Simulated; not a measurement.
# Levels of theory for the phonons of CuSiO3 (Pmma), part 4 of 4

Wanted: the same phonon run on CuSiO3 (Pmma) at several levels of theory.

DFT PBEsol, scalar-relativistic, plane waves, PAW; PAW set soft_1 (the session's first sound run).

So far, highest optical mode at the zone centre (no LO-TO term) (cm⁻¹): step 11 (phonons at this level, level PBEsol, PAW; PAW set soft 1) 1025.

## 13. Phonons at this level, level PBEsol+U, PAW; PAW set soft 1, U eff Cu: 4.0 eV

Level of this step: DFT PBEsol+U, scalar-relativistic, plane waves, PAW; PAW set soft_1.

Phonons at this level's own cell.

File input.yaml:

```yaml
crystal:
  lattice:
    - [0.0, -2.8434752988, -4.7500333641]
    - [0.0, -2.8434752988, 4.7500333641]
    - [-8.7403282743, -2.8434752988, 0.0]
  atoms:
    - { symbol: Si, position: [0.17762953, 0.07237047, 0.25] }
    - { symbol: Si, position: [0.67762953, 0.57237047, 0.25] }
    - { symbol: Si, position: [0.32231603, 0.4276839945, 0.75] }
    - { symbol: Si, position: [0.8223160055, 0.92768397, 0.75] }
    - { symbol: Cu, position: [0.4999098797, 2.86198e-05, 0.5000615006], spin: -0.72 }
    - { symbol: Cu, position: [-8.98991e-05, 0.5000285866, 0.5000613125], spin: 0.72 }
    - { symbol: Cu, position: [0.2499713802, 0.7500901203, -6.15006e-05], spin: -0.72 }
    - { symbol: Cu, position: [0.7499714134, 0.2500898991, -6.13125e-05], spin: 0.72 }
    - { symbol: O, position: [0.1948560396, 0.8999801218, 0.405163721] }
    - { symbol: O, position: [0.6948561571, 0.3999802394, 0.405163721] }
    - { symbol: O, position: [0.305300104, 0.5999655917, 0.5947344359] }
    - { symbol: O, position: [0.8052999724, 0.0999654601, 0.5947344359] }
    - { symbol: O, position: [0.3500198782, 0.0551439604, 0.094836279] }
    - { symbol: O, position: [0.8500197606, 0.5551438429, 0.094836279] }
    - { symbol: O, position: [0.1500345399, 0.4447000276, 0.9052655641] }
    - { symbol: O, position: [0.6500344083, 0.944699896, 0.9052655641] }
    - { symbol: O, position: [0.1641038249, 0.0858961751, 0.75] }
    - { symbol: O, position: [0.6641038369, 0.5858961631, 0.75] }
    - { symbol: O, position: [0.8358588083, 0.9141411997, 0.249999992] }
    - { symbol: O, position: [0.3358588003, 0.4141411917, 0.250000008] }
kpoints:
  mp_grid: { grid: [8, 8, 8] }
hamiltonian:
  xc: pbesol
  hubbard:
    sites: [{ species: Cu, l: d, u_eff: 4.0 }]
    projectors: ortho-atomic
  pseudopotentials: { kind: paw, paw: { folder: soft_1 }, xc_functional: pbe }
scf:
  occupations: { method: gaussian, width: 0.02 }
  convergence: { dr2_threshold: 1.0e-10 }
output:
  eigenvalues: true
  populations: true
magnetization:
  spin_polarized: true
phonons:
  method: dfpt
  dielectric: true
  rigid_motions: translations
```

Launch:

```sh
$ dft run input.yaml --threads 16 --pin off --max-ram 61440MiB --backend cuda --events-out ev --progress --plain --runs-dir out
```

Numbers of over 12 decimals in the logs are rounded to 6 here.

What it wrote:

```text
[...]
Crystal: 20 atoms, lattice volume = 236.104 Å³
Basis set: ecut = 420 eV, 4619 PW (Γ), exchange–correlation on 128×128×128 points (8 copies of the dense FFT grid, shifted against one another)
Bands: 104, of which v1, the nominal top of the filled ones, is band 82 counted from 1 (81 counted from 0)
Symmetry: 4 space group operations
[...]
k-points: 95 of 512 (time reversal used)
[...]
Starting moments: Σ|m| = 2.88 μB on 4 of 20 sites
[...]
1049.42      1             0.0189
--- Löwdin populations: 20 sites ---
  site symbol       q [e]    m [muB]
     0     Si      2.4033     0.0000
     1     Si      2.4033     0.0000
     2     Si      2.4033    -0.0000
     3     Si      2.4033    -0.0000
     4     Cu     17.8149    -0.5847
     5     Cu     17.8149     0.5847
     6     Cu     17.8149    -0.5847
     7     Cu     17.8149     0.5847
[...]
16      O      6.7343    -0.0241
    17      O      6.7343     0.0241
    18      O      6.7344     0.0000
    19      O      6.7344     0.0000
  spilling = 0.008397 (of n_electrons = 164.000000)
[key lines of the parts left out:]
SCF converged after 5 iterations
```

Run time: 5.3 min. Hardware: 1 × NVIDIA GB200 with 16 threads of Arm Neoverse V2, shared host; peak memory 40 GiB.

The highest optical mode at the zone centre (no LO-TO term) is 1049.4 cm⁻¹, +24.6 cm⁻¹ against the base run, at a volume -1.2 % from the base. Acoustic zeros apart, the lowest mode solved is real, 20.6 cm⁻¹.

## 14. Relaxation at the next level, level LDA, PAW; PAW set soft 1

LDA is the simplest rung. It overbinds, so a smaller cell is to be expected. The cell is relaxed at this level first, starting from the base cell; the level goes from PBEsol, PAW; PAW set soft_1 to LDA, PAW; PAW set soft_1.

This step: DFT LDA, scalar-relativistic, plane waves, PAW; PAW set soft_1.

File input.yaml:

```yaml
crystal:
  lattice:
    - [0.0, -2.846690939, -4.7768199948]
    - [0.0, -2.846690939, 4.7768199948]
    - [-8.7862916168, -2.846690939, 0.0]
  atoms:
    - { symbol: Si, position: [0.1809112562, 0.0690887438, 0.25] }
    - { symbol: Si, position: [0.6809112562, 0.5690887438, 0.25] }
    - { symbol: Si, position: [0.3189968994, 0.4310031026, 0.75] }
    - { symbol: Si, position: [0.8189968974, 0.9310031006, 0.75] }
    - { symbol: Cu, position: [0.4998377672, 5.85791e-05, 0.5001036537], spin: -0.68 }
    - { symbol: Cu, position: [-0.0001622695, 0.5000585886, 0.5001036809], spin: 0.68 }
    - { symbol: Cu, position: [0.2499414209, 0.7501622328, -0.0001036537], spin: -0.68 }
    - { symbol: Cu, position: [0.7499414114, 0.2501622695, -0.0001036809], spin: 0.68 }
    - { symbol: O, position: [0.1979838144, 0.897278867, 0.4047373649] }
    - { symbol: O, position: [0.6979837682, 0.3972788207, 0.4047373649] }
    - { symbol: O, position: [0.3022930806, 0.6026203584, 0.5950866162] }
    - { symbol: O, position: [0.8022930253, 0.1026203032, 0.5950866162] }
    - { symbol: O, position: [0.352721133, 0.0520161856, 0.0952626351] }
    - { symbol: O, position: [0.8527211793, 0.5520162318, 0.0952626351] }
    - { symbol: O, position: [0.1473796968, 0.4477069747, 0.9049133838] }
    - { symbol: O, position: [0.6473796416, 0.9477069194, 0.9049133838] }
    - { symbol: O, position: [0.1596542725, 0.0903457275, 0.75] }
    - { symbol: O, position: [0.6596542993, 0.5903457007, 0.75] }
    - { symbol: O, position: [0.8402807162, 0.9097192664, 0.2500000174] }
    - { symbol: O, position: [0.3402807336, 0.4097192838, 0.2499999826] }
kpoints:
  mp_grid: { grid: [8, 8, 8] }
hamiltonian:
  xc: lda
  pseudopotentials: { kind: paw, paw: { folder: soft_1 }, xc_functional: pbe }
scf:
  occupations: { method: gaussian, width: 0.02 }
output:
  forces: true
  stress: true
  eigenvalues: true
  populations: true
magnetization:
  spin_polarized: true
relax:
  adjacent_minimum: "off"
  f_tol: 0.001
  max_steps: 60
  cell: { stress_tol: 0.01 }
```

What it wrote:

```text
[...]
Crystal: 20 atoms, lattice volume = 238.954 Å³
Basis set: ecut = 420 eV, 4711 PW (Γ)
Bands: 104, of which v1, the nominal top of the filled ones, is band 82 counted from 1 (81 counted from 0)
Symmetry: 4 space group operations
[...]
k-points: 95 of 512 (time reversal used)
[...]
Starting moments: Σ|m| = 2.72 μB on 4 of 20 sites
[...]
- { symbol: O, position: [0.326821, 0.423180, 0.249999] }
--- Löwdin populations: 20 sites ---
  site symbol       q [e]    m [muB]
     0     Si      2.4219     0.0000
     1     Si      2.4219     0.0000
     2     Si      2.4219    -0.0000
     3     Si      2.4219    -0.0000
     4     Cu     17.8569    -0.5137
     5     Cu     17.8569     0.5137
     6     Cu     17.8569    -0.5137
     7     Cu     17.8569     0.5137
[...]
16      O      6.7249    -0.0260
    17      O      6.7249     0.0260
    18      O      6.7252    -0.0000
    19      O      6.7252    -0.0000
  spilling = 0.008413 (of n_electrons = 164.000000)
```

Wall time 59 s (1 × NVIDIA GB200 with 16 threads); peak memory 1.3 GiB.

Relaxation path:

| step | energy less that of the first step (eV) | largest force component (eV/Å) | pressure (GPa) | volume (Å³) |
| --- | --- | --- | --- | --- |
| 1 | 0.0000 | 0.3696 | -5.28 | 238.95 |
| 2 | -0.2029 | 0.1253 | -1.95 | 223.87 |
| 3 | -0.2236 | 0.0734 | 0.01 | 223.02 |
| 4 | -0.2245 | 0.0379 | 0.04 | 223.02 |
| 5 | -0.2277 | 0.0418 | 0.04 | 222.62 |
| 6 | -0.2293 | 0.0303 | 0.03 | 222.25 |
| 7 | -0.2288 | 0.0029 | -0.03 | 222.45 |
| 8 | -0.2292 | 0.0012 | 0.01 | 222.33 |
| 9 | -0.2291 | 0.0002 | 0.00 | 222.35 |
| 10 | -0.1890 | 0.0010 | -0.31 | 222.35 |
| 11 | -0.1990 | 0.0042 | 0.05 | 220.12 |
| 12 | -0.1975 | 0.0009 | 0.00 | 220.56 |
| 13 | -0.1975 | 0.0004 | 0.00 | 220.54 |
| 14 | -0.1975 | 0.0002 | 0.00 | 220.54 |
| 15 | -0.1912 | 0.0002 | -0.03 | 220.54 |
| 16 | -0.1918 | 0.0029 | 0.00 | 220.37 |
| 17 | -0.1919 | 0.0056 | 0.00 | 220.35 |
| 18 | -0.1920 | 0.0019 | 0.00 | 220.34 |
| 19 | -0.1920 | 0.0003 | 0.00 | 220.33 |
| 20 | -0.1920 | 0.0001 | 0.00 | 220.34 |
| 21 | -0.1911 | 0.0001 | 0.00 | 220.34 |

The log counts 3 steps on a newly chosen plane-wave basis, not all of them marked here; energy and pressure can jump at such steps. Relaxation step 17 was tried and not accepted.

The run keeps the 4 symmetry operations that it works with, so distortions that break them were not tested.

| cell as run | before | after | change |
| --- | --- | --- | --- |
| a (Å) | 5.561 | 5.410 | -2.7 % |
| b (Å) | 5.561 | 5.410 | -2.7 % |
| c (Å) | 9.236 | 8.910 | -3.5 % |
| α (°) | 80.92 | 80.46 | -0.6 % |
| β (°) | 80.92 | 80.46 | -0.6 % |
| γ (°) | 118.42 | 116.99 | -1.2 % |
| volume (Å³/atom) | 11.95 | 11.02 | -7.8 % |

The atoms that moved most (Å, as changes of fractional coordinates times the final cell):

| atom | dx | dy | dz | length |
| --- | --- | --- | --- | --- |
| O19 | 0.000 | 0.000 | 0.124 | 0.124 |
| O20 | 0.000 | 0.000 | 0.124 | 0.124 |
| O18 | 0.000 | 0.000 | -0.124 | 0.124 |
| O17 | 0.000 | 0.000 | -0.124 | 0.124 |
| Si1 | 0.000 | 0.000 | 0.100 | 0.100 |
| Si2 | 0.000 | 0.000 | 0.100 | 0.100 |
| Si3 | 0.000 | 0.000 | -0.100 | 0.100 |
| Si4 | 0.000 | 0.000 | -0.100 | 0.100 |

Numbers from this step:

```yaml
absolute_magnetization: 3.345 μB
pressure: -0.001757 GPa
gap_on_the_k_mesh: 0.6606 eV
volume_per_atom: 11.02 Å³
gap_by_spin: 0.6606, 0.6606 eV
direct_gap_on_mesh: 0.7465 eV
```

The volume is 11.02 Å³/atom, -7.8 % against the base level.

## 15. Phonons at this level, level LDA, PAW; PAW set soft 1

Phonons at this level's own cell.

File input.yaml:

```yaml
crystal:
  lattice:
    - [0.0, -2.8270348608, -4.6120666284]
    - [0.0, -2.8270348608, 4.6120666284]
    - [-8.4494517739, -2.8270348608, 0.0]
  atoms:
    - { symbol: Si, position: [0.1700233693, 0.0799766307, 0.25] }
    - { symbol: Si, position: [0.6700233693, 0.5799766307, 0.25] }
    - { symbol: Si, position: [0.3298753806, 0.4201243548, 0.75] }
    - { symbol: Si, position: [0.8298756452, 0.9201246194, 0.75] }
    - { symbol: Cu, position: [0.4998165016, 5.95784e-05, 0.50012392], spin: -0.65 }
    - { symbol: Cu, position: [-0.0001859519, 0.5000603366, 0.5001256153], spin: 0.65 }
    - { symbol: Cu, position: [0.2499404216, 0.7501834984, -0.00012392], spin: -0.65 }
    - { symbol: Cu, position: [0.7499396634, 0.2501859519, -0.0001256153], spin: 0.65 }
    - { symbol: O, position: [0.1889413037, 0.9021836574, 0.4088755794] }
    - { symbol: O, position: [0.6889407632, 0.4021831169, 0.4088755794] }
    - { symbol: O, position: [0.3113634281, 0.5977087192, 0.5909277583] }
    - { symbol: O, position: [0.8113635225, 0.0977088136, 0.5909277583] }
    - { symbol: O, position: [0.3478163426, 0.0610586963, 0.0911244206] }
    - { symbol: O, position: [0.8478168831, 0.5610592368, 0.0911244206] }
    - { symbol: O, position: [0.1522911864, 0.4386364775, 0.9090722417] }
    - { symbol: O, position: [0.6522912808, 0.9386365719, 0.9090722417] }
    - { symbol: O, position: [0.1731129187, 0.0768870813, 0.75] }
    - { symbol: O, position: [0.6731129906, 0.5768870094, 0.75] }
    - { symbol: O, position: [0.8268201489, 0.9231791679, 0.2500006833] }
    - { symbol: O, position: [0.3268208321, 0.4231798511, 0.2499993167] }
kpoints:
  mp_grid: { grid: [8, 8, 8] }
hamiltonian:
  xc: lda
  pseudopotentials: { kind: paw, paw: { folder: soft_1 }, xc_functional: pbe }
scf:
  occupations: { method: gaussian, width: 0.02 }
output:
  eigenvalues: true
  populations: true
magnetization:
  spin_polarized: true
phonons:
  method: dfpt
  dielectric: true
  rigid_motions: translations
```

What it wrote:

```text
[...]
Crystal: 20 atoms, lattice volume = 220.336 Å³
Basis set: ecut = 420 eV, 4275 PW (Γ), exchange–correlation on 120×120×120 points (8 copies of the dense FFT grid, shifted against one another)
Bands: 104, of which v1, the nominal top of the filled ones, is band 82 counted from 1 (81 counted from 0)
Symmetry: 4 space group operations
[...]
k-points: 95 of 512 (time reversal used)
[...]
Starting moments: Σ|m| = 2.6 μB on 4 of 20 sites
[...]
1032.13      1             1.1783
--- Löwdin populations: 20 sites ---
  site symbol       q [e]    m [muB]
     0     Si      2.4219     0.0000
     1     Si      2.4219     0.0000
     2     Si      2.4219    -0.0000
     3     Si      2.4219    -0.0000
     4     Cu     17.8569    -0.5137
     5     Cu     17.8569     0.5137
     6     Cu     17.8569    -0.5137
     7     Cu     17.8569     0.5137
[...]
16      O      6.7249    -0.0260
    17      O      6.7249     0.0260
    18      O      6.7252    -0.0000
    19      O      6.7252    -0.0000
  spilling = 0.008413 (of n_electrons = 164.000000)
[key lines of the parts left out:]
SCF converged after 6 iterations
```

Wall time 3.7 min (1 × NVIDIA GB200 with 16 threads); peak memory 32 GiB; 37 min of CPU time.

Without the LO-TO term. Patterns of degenerate modes are one choice out of their space. Modes at Γ, with each element's share of the kinetic energy; the lowest 24 and highest 6 of 60:

| mode | frequency (cm⁻¹) | Si % | Cu % | O % |
| --- | --- | --- | --- | --- |
| 1 | 0.0 | 20 | 46 | 34 |
| 2 | 0.0 | 20 | 46 | 34 |
| 3 | 0.0 | 20 | 46 | 34 |
| 4 | 37.5 | 4 | 60 | 35 |
| 5 | 101.4 | 0 | 99 | 1 |
| 6 | 102.7 | 0 | 99 | 1 |
| 7 | 109.1 | 12 | 0 | 88 |
| 8 | 115.1 | 12 | 0 | 88 |
| 9 | 120.2 | 0 | 74 | 26 |
| 10 | 125.0 | 13 | 0 | 87 |
| 11 | 135.7 | 6 | 86 | 9 |
| 12 | 174.4 | 59 | 0 | 41 |
| 13 | 192.7 | 2 | 76 | 22 |
| 14 | 193.3 | 2 | 76 | 22 |
| 15 | 216.0 | 16 | 42 | 42 |
| 16 | 216.7 | 16 | 43 | 42 |
| 17 | 217.4 | 3 | 33 | 65 |
| 18 | 241.3 | 44 | 33 | 23 |
| 19 | 241.3 | 39 | 0 | 61 |
| 20 | 249.8 | 18 | 0 | 82 |
| 21 | 296.0 | 0 | 47 | 53 |
| 22 | 311.9 | 8 | 29 | 63 |
| 23 | 314.0 | 9 | 28 | 63 |
| 24 | 314.2 | 0 | 7 | 92 |
| 55 | 905.5 | 36 | 0 | 64 |
| 56 | 932.9 | 29 | 1 | 70 |
| 57 | 933.2 | 29 | 1 | 70 |
| 58 | 941.5 | 26 | 1 | 73 |
| 59 | 956.3 | 21 | 0 | 79 |
| 60 | 1032.1 | 38 | 0 | 62 |

The highest optical mode at the zone centre (no LO-TO term) is 1032.1 cm⁻¹, +7.3 cm⁻¹ against the base run, at a volume -7.8 % from the base. Acoustic zeros apart, the lowest mode solved is real, 37.5 cm⁻¹.

## 16. Side by side

Times are for 1 × NVIDIA GB200 with 16 threads of Arm Neoverse V2, shared host. The runs compared:

| no. | level | highest optical mode at the zone centre (no LO-TO term) (cm⁻¹) | volume per atom (Å³) | lowest optical zone-centre mode (cm⁻¹) | time | memory (GiB) |
| --- | --- | --- | --- | --- | --- | --- |
| 1 | PBEsol, PAW; PAW set soft_1 | 1025 | 11.95 | 24.7 | 5.7 min | 35 |
| 2 | PBEsol+U, PAW; PAW set soft_1 | 1049 | 11.81 | 20.6 | 5.3 min | 40 |
| 3 | LDA, PAW; PAW set soft_1 | 1032 | 11.02 | 37.48 | 3.7 min | 32 |

## 17. The ladder

All rungs together, with their cost.

Cost is the CPU time of the rung's last relaxation and its phonon run, which differ in method or in what they compute, so the costs are not like for like, without the time of the graphics card. Ladder, by row:

| level | volume (Å³/atom) | gap on mesh (eV) | highest optical mode at Γ (cm⁻¹) | lowest solved mode, acoustic zeros apart (cm⁻¹) | highest frequency (cm⁻¹) | zero-point energy (eV/cell) | mean ε∞ | core-minutes |
| --- | --- | --- | --- | --- | --- | --- | --- | --- |
| PBEsol, PAW; PAW set soft_1 | 11.95 | 0.875 | 1025 | 24.7 | – | – | 4.228 | 57.4 |
| PBEsol+U, PAW; PAW set soft_1 | 11.8 | 1.787 | 1049 | 20.6 | – | – | 3.622 | 56.2 |
| LDA, PAW; PAW set soft_1 | 11.02 | 0.661 | 1032 | 37.5 | – | – | 4.889 | 42.2 |

## 18. What came out

```json
{"highest optical mode at the zone centre (no LO-TO term), PBEsol, PAW; PAW set soft_1": "1025 cm⁻¹", "highest optical mode at the zone centre (no LO-TO term), PBEsol+U, PAW; PAW set soft_1": "1049 cm⁻¹", "highest optical mode at the zone centre (no LO-TO term), LDA, PAW; PAW set soft_1": "1032 cm⁻¹"}
```

In words: Across the rungs the highest optical mode at the zone centre (no LO-TO term) spans 1025 cm⁻¹ (PBEsol, PAW; PAW set soft_1) to 1049 cm⁻¹ (PBEsol+U, PAW; PAW set soft_1), a spread of 2.4 % of the base value, while the cell spans 11.02 (LDA, PAW; PAW set soft_1) to 11.95 Å³/atom (PBEsol, PAW; PAW set soft_1). The lowest optical mode at Γ spans 21 cm⁻¹ (PBEsol+U, PAW; PAW set soft_1) to 37 cm⁻¹ (LDA, PAW; PAW set soft_1). The magnetic order is imposed (antiferromagnetic, q = (0.5, 0.5, 0.5), in the reciprocal basis of the primitive cell) and the runs use its cell of 20 atoms, a multiple of the chemical cell, so that Γ here also holds zone-boundary modes of the chemical cell; it can lower the symmetry of the database entry. The magnetic state is the one that the run reached from its starting moments; a lower one was not ruled out. The PAW files were made for PBE and serve the other functionals too. These are harmonic frequencies at zero temperature: anharmonic shifts, linewidths and thermal expansion are left out.

[Logs are printed without paths, hosts, clocks, repeated set-up lines and the standing remarks that a program may print on its own settings, such as how far it seeks lower states.]

[Hosts, paths, dates, database ids (printed as entryN), source tags and the programs' standing remarks are cut or masked in the printed files.]
